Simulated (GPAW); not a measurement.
# FeClO: which magnetic order is lowest

A self-consistent run ends on one state, which hangs on the start. Several orders of FeClO are started in GPAW and their energies compared.

Method: PBE with U = 4.5 eV on Fe d; plane waves with GPAW's PAW setups, scalar-relativistic, in GPAW 26.7.0.

Most raw output is cut from this account.

The database entry behind the starting cell differs from later determinations by our own check (an axis about 3.3 % short against later determinations), so it need not match the best structure at ambient conditions.

## Step 1: Set-up

It takes space group Pmmn (No. 59, orthorhombic). The conventional cell has a = 3.300 Å, b = 3.750 Å, c = 7.650 Å, α = 90.00°, β = 90.00°, γ = 90.00°. Nearest to Fe lie 4 O at 1.88 to 2.15 Å and 2 Cl at 2.29 Å. Nearest to Cl lie 2 Fe at 2.29 Å. O has 4 Fe at 1.88 to 2.15 Å nearest. Farther neighbours and most contacts between anions are not listed.

## Step 2: Start 1: ferro ++

The parallel start comes first: it fits the smallest cell, keeps the most symmetry and shows whether parallel moments form. A Hubbard term is added for the open shell, at a value in common use.

The input, order1.py:

```python
import json
import numpy as np
from ase import Atoms
from ase.parallel import paropen, parprint
from gpaw import GPAW

atoms = Atoms(['Fe', 'Fe', 'Cl', 'Cl', 'O', 'O'],
    cell=[[3.3, 0.0, 0.0],
         [0.0, 3.75, 0.0],
         [0.0, 0.0, 7.65]],
    scaled_positions=[[0.0, 0.5, 0.097],
         [0.5, 0.0, 0.903],
         [0.5, 0.5, 0.305],
         [0.0, 0.0, 0.695],
         [0.5, 0.5, 0.917],
         [0.0, 0.0, 0.083]],
    pbc=True,
    magmoms=[4.0, 4.0, 0.0, 0.0, 0.0, 0.0])
atoms.calc = GPAW(mode={'name': 'pw', 'ecut': 700},
    xc='PBE',
    kpts={'size': (8, 6, 4), 'gamma': True},
    occupations={'name': 'fermi-dirac', 'width': 0.05},
    convergence={'density': 1e-05, 'energy': 1e-05},
    maxiter=200,
    setups={'Fe': ':d,4.5'},
    symmetry={'tolerance': 1e-4},
    txt='order1.txt')
e = atoms.get_potential_energy(force_consistent=True)
res = {'free_energy': e, 'energy_sigma0': atoms.get_potential_energy(), 'fermi_energy': atoms.calc.get_fermi_level()}
res['moments'] = atoms.get_magnetic_moments().tolist()
res['total'] = atoms.get_magnetic_moment()
parprint('site moments (muB):', np.round(res['moments'], 3))
parprint(f"total moment: {res['total']:.3f} muB")
parprint(f'free energy: {e:.6f} eV')
atoms.calc.write('order1.gpw')
with paropen('results.json', 'w') as f:
    json.dump(res, f)
```

Command:

```
OMP_NUM_THREADS=1 mpirun -n 4 gpaw python order1.py > order1.log
```

Wall time 47 s (4 MPI ranks of Intel Xeon 6975P-C (Granite Rapids), shared host); peak memory 1.2 GiB.

Spin moment in the augmentation sphere by atom:

```csv
atom,spin moment in the augmentation sphere (μB)
Fe1,4.18
Fe2,4.18
Cl3,0.14
Cl4,0.14
O5,0.29
O6,0.29
```

Numbers from this step:

```yaml
magnetization: 10.000 μB
final_state: ferromagnetic
```

After 13 cycles the largest moment stands at 4.18 μB.

## Step 3: Order 2, typed as antiferro +-

Another pattern of signs weighs the neighbour shells otherwise.

order2.py is the script of step 2 with these lines changed:

```diff
@@ -17,3 +17,3 @@
     pbc=True,
-    magmoms=[4.0, 4.0, 0.0, 0.0, 0.0, 0.0])
+    magmoms=[4.0, -4.0, 0.0, 0.0, 0.0, 0.0])
 atoms.calc = GPAW(mode={'name': 'pw', 'ecut': 700},
@@ -26,3 +26,3 @@
     symmetry={'tolerance': 1e-4},
-    txt='order1.txt')
+    txt='order2.txt')
 e = atoms.get_potential_energy(force_consistent=True)
@@ -34,3 +34,3 @@
 parprint(f'free energy: {e:.6f} eV')
-atoms.calc.write('order1.gpw')
+atoms.calc.write('order2.gpw')
 with paropen('results.json', 'w') as f:
```

Command:

```
OMP_NUM_THREADS=1 mpirun -n 4 gpaw python order2.py > order2.log
```

Elapsed: 43 s, on 4 MPI ranks; peak memory 1.2 GiB.

Spin moment in the augmentation sphere by atom:

```
atom  spin moment in the augmentation sphere (μB)
 Fe1                                         4.17
 Fe2                                        -4.17
 Cl3                                         0.13
 Cl4                                        -0.13
  O5                                        -0.03
  O6                                         0.03
```

Numbers from this step:

```
magnetization : 0 μB
final state   : antiferromagnetic
```

It lies 1.82 meV a seeded atom over the first start, and its largest moment is 4.17 μB against 4.18 μB.

## Step 4: Run 3 (antiferro q=(1/2,0,0) +-+-)

An opposed order shows whether the pairs that it reverses prefer unlike signs.

This order needs a doubled cell of 12 atoms. Its mesh is chosen so that both cells sample the same points.

The input, order3.py:

```python
import json
import numpy as np
from ase import Atoms
from ase.parallel import paropen, parprint
from gpaw import GPAW

atoms = Atoms(['Fe', 'Fe', 'Fe', 'Fe', 'Cl', 'Cl', 'Cl', 'Cl', 'O', 'O', 'O', 'O'],
    cell=[[6.6, 0.0, 0.0],
         [0.0, 3.75, 0.0],
         [0.0, 0.0, 7.65]],
    scaled_positions=[[0.0, 0.5, 0.097],
         [0.5, 0.5, 0.097],
         [0.25, 0.0, 0.903],
         [0.75, 0.0, 0.903],
         [0.25, 0.5, 0.305],
         [0.75, 0.5, 0.305],
         [0.0, 0.0, 0.695],
         [0.5, 0.0, 0.695],
         [0.25, 0.5, 0.917],
         [0.75, 0.5, 0.917],
         [0.0, 0.0, 0.083],
         [0.5, 0.0, 0.083]],
    pbc=True,
    magmoms=[4.0, -4.0, 4.0, -4.0, 0.0, 0.0, 0.0, 0.0, 0.0, 0.0, 0.0, 0.0])
atoms.calc = GPAW(mode={'name': 'pw', 'ecut': 700},
    xc='PBE',
    kpts={'size': (4, 6, 4), 'gamma': True},
    occupations={'name': 'fermi-dirac', 'width': 0.05},
    convergence={'density': 1e-05, 'energy': 1e-05},
    maxiter=200,
    setups={'Fe': ':d,4.5'},
    symmetry={'tolerance': 1e-4},
    txt='order3.txt')
e = atoms.get_potential_energy(force_consistent=True)
res = {'free_energy': e, 'energy_sigma0': atoms.get_potential_energy(), 'fermi_energy': atoms.calc.get_fermi_level()}
res['moments'] = atoms.get_magnetic_moments().tolist()
res['total'] = atoms.get_magnetic_moment()
parprint('site moments (muB):', np.round(res['moments'], 3))
parprint(f"total moment: {res['total']:.3f} muB")
parprint(f'free energy: {e:.6f} eV')
atoms.calc.write('order3.gpw')
with paropen('results.json', 'w') as f:
    json.dump(res, f)
```

Command:

```
OMP_NUM_THREADS=1 mpirun -n 4 gpaw python order3.py > order3.log
```

Elapsed: 2 min, on 4 MPI ranks; peak memory 1.9 GiB; 8 min of CPU time.

Spin moment in the augmentation sphere by atom:

```csv
atom,spin moment in the augmentation sphere (μB)
Fe1,4.16
Fe2,-4.16
Fe3,4.16
Fe4,-4.16
Cl5,-0.01
Cl6,0.01
Cl7,-0.01
Cl8,0.01
O9,0.15
O10,-0.15
O11,0.15
O12,-0.15
```

Read from the output:

* magnetization: 0 μB
* final state: antiferromagnetic

It lies 29.7 meV a seeded atom under the first start, and its largest moment is 4.16 μB against 4.18 μB.

## Step 5: Run 4 (antiferro q=(0,1/2,0) +-+-)

Reversing part of the moments tests the sign of the couplings between them.

The cell is doubled to 12 atoms to hold this order. Its mesh is chosen so that both cells sample the same points.

The input, order4.py:

```python
import json
import numpy as np
from ase import Atoms
from ase.parallel import paropen, parprint
from gpaw import GPAW

atoms = Atoms(['Fe', 'Fe', 'Fe', 'Fe', 'Cl', 'Cl', 'Cl', 'Cl', 'O', 'O', 'O', 'O'],
    cell=[[3.3, 0.0, 0.0],
         [0.0, 7.5, 0.0],
         [0.0, 0.0, 7.65]],
    scaled_positions=[[0.0, 0.25, 0.097],
         [0.0, 0.75, 0.097],
         [0.5, 0.0, 0.903],
         [0.5, 0.5, 0.903],
         [0.5, 0.25, 0.305],
         [0.5, 0.75, 0.305],
         [0.0, 0.0, 0.695],
         [0.0, 0.5, 0.695],
         [0.5, 0.25, 0.917],
         [0.5, 0.75, 0.917],
         [0.0, 0.0, 0.083],
         [0.0, 0.5, 0.083]],
    pbc=True,
    magmoms=[4.0, -4.0, 4.0, -4.0, 0.0, 0.0, 0.0, 0.0, 0.0, 0.0, 0.0, 0.0])
atoms.calc = GPAW(mode={'name': 'pw', 'ecut': 700},
    xc='PBE',
    kpts={'size': (8, 3, 4), 'gamma': True},
    occupations={'name': 'fermi-dirac', 'width': 0.05},
    convergence={'density': 1e-05, 'energy': 1e-05},
    maxiter=200,
    setups={'Fe': ':d,4.5'},
    symmetry={'tolerance': 1e-4},
    txt='order4.txt')
e = atoms.get_potential_energy(force_consistent=True)
res = {'free_energy': e, 'energy_sigma0': atoms.get_potential_energy(), 'fermi_energy': atoms.calc.get_fermi_level()}
res['moments'] = atoms.get_magnetic_moments().tolist()
res['total'] = atoms.get_magnetic_moment()
parprint('site moments (muB):', np.round(res['moments'], 3))
parprint(f"total moment: {res['total']:.3f} muB")
parprint(f'free energy: {e:.6f} eV')
atoms.calc.write('order4.gpw')
with paropen('results.json', 'w') as f:
    json.dump(res, f)
```

Command:

```
OMP_NUM_THREADS=1 mpirun -n 4 gpaw python order4.py > order4.log
```

Run time: 1.8 min. Hardware: 4 MPI ranks; peak memory 1.8 GiB.

This step gave:

- magnetization: 0 μB
- final state: antiferromagnetic
- largest moment: 4.120 μB

It lies 114 meV a seeded atom under the first start, and its largest moment is 4.12 μB against 4.18 μB.

## Step 6: Order 5, typed as no spin polarisation

A run without seeds gives the energy of the state without moments.

The input, nospin.py:

```python
import json
import numpy as np
from ase import Atoms
from ase.parallel import paropen, parprint
from gpaw import GPAW

atoms = Atoms(['Fe', 'Fe', 'Cl', 'Cl', 'O', 'O'],
    cell=[[3.3, 0.0, 0.0],
         [0.0, 3.75, 0.0],
         [0.0, 0.0, 7.65]],
    scaled_positions=[[0.0, 0.5, 0.097],
         [0.5, 0.0, 0.903],
         [0.5, 0.5, 0.305],
         [0.0, 0.0, 0.695],
         [0.5, 0.5, 0.917],
         [0.0, 0.0, 0.083]],
    pbc=True)
atoms.calc = GPAW(mode={'name': 'pw', 'ecut': 700},
    xc='PBE',
    kpts={'size': (8, 6, 4), 'gamma': True},
    occupations={'name': 'fermi-dirac', 'width': 0.05},
    convergence={'density': 1e-05, 'energy': 1e-05},
    maxiter=200,
    setups={'Fe': ':d,4.5'},
    symmetry={'tolerance': 1e-4},
    txt='nospin.txt')
e = atoms.get_potential_energy(force_consistent=True)
res = {'free_energy': e, 'energy_sigma0': atoms.get_potential_energy(), 'fermi_energy': atoms.calc.get_fermi_level()}
parprint(f'free energy: {e:.6f} eV')
atoms.calc.write('nospin.gpw')
with paropen('results.json', 'w') as f:
    json.dump(res, f)
```

Command:

```
OMP_NUM_THREADS=1 mpirun -n 4 gpaw python nospin.py > nospin.log
```

Run time: 40 s. Hardware: 4 MPI ranks; peak memory 0.98 GiB; 2.7 min of CPU time.

Read from the output:

```yaml
final_state: non-magnetic (no spin polarisation)
```

It lies 2329 meV a seeded atom over the first start.

## Step 7: The states side by side

These are free energies at a smearing of 0.05 eV, so its entropy term is in the differences. They are divided by the number of seeded atoms, so that cells of unlike size compare. Wavevectors q in the names are fractions of the reciprocal vectors of the first run's cell.

Orders:

```
                     start        final state  typed order kept  energy over the lowest (meV a seeded atom)  largest site moment (μB)  net moment (μB a primitive cell)  mesh matched  CPU time (s)
                  ferro ++      ferromagnetic               yes                                       114.3                     4.182                                10           yes         185.3
              antiferro +-  antiferromagnetic               yes                                       116.2                     4.171                                 0           yes         169.8
antiferro q=(1/2,0,0) +-+-  antiferromagnetic               yes                                       84.65                     4.159                                 0           yes         482.3
antiferro q=(0,1/2,0) +-+-  antiferromagnetic               yes                                           0                      4.12                                 0           yes         429.1
      no spin polarisation       non-magnetic                 -                                        2443                         0                                 0           yes         160.7
```

## Step 8: Results

| Item | Value |
| --- | --- |
| lowest state found | antiferromagnetic (typed antiferro q=(0,1/2,0) +-+-) |
| largest site moment | 4.12 μB |
| next state | antiferromagnetic, 84.6 meV a seeded atom higher |
| run without spin seeds, over the lowest | 2443 meV a seeded atom |

In words: The lowest state found is antiferromagnetic, reached from the start antiferro q=(0,1/2,0) +-+-, with moments up to 4.12 μB. The next state costs 85 meV a seeded atom. Under a U a spinless open shell is left with part-filled orbitals, which the U penalises, so its energy is no clean measure of what the moments gain. This is the lowest of 5 finished starts, no proof of the ground state.

[Logs and program files are shortened in this print: banners, set-up blocks, solver, clock and traceback lines can be left out without a mark of their own.]

[Logs are printed without paths, hosts, clocks, repeated set-up lines and the standing remarks that a program may print on its own settings, such as how far it seeks lower states.]

[Hosts, paths, dates, database ids (printed as entryN), source tags and the programs' standing remarks are cut or masked in the printed files.]

[Where a cell is said to come from a database of computed structures, the database is the Materials Project.]
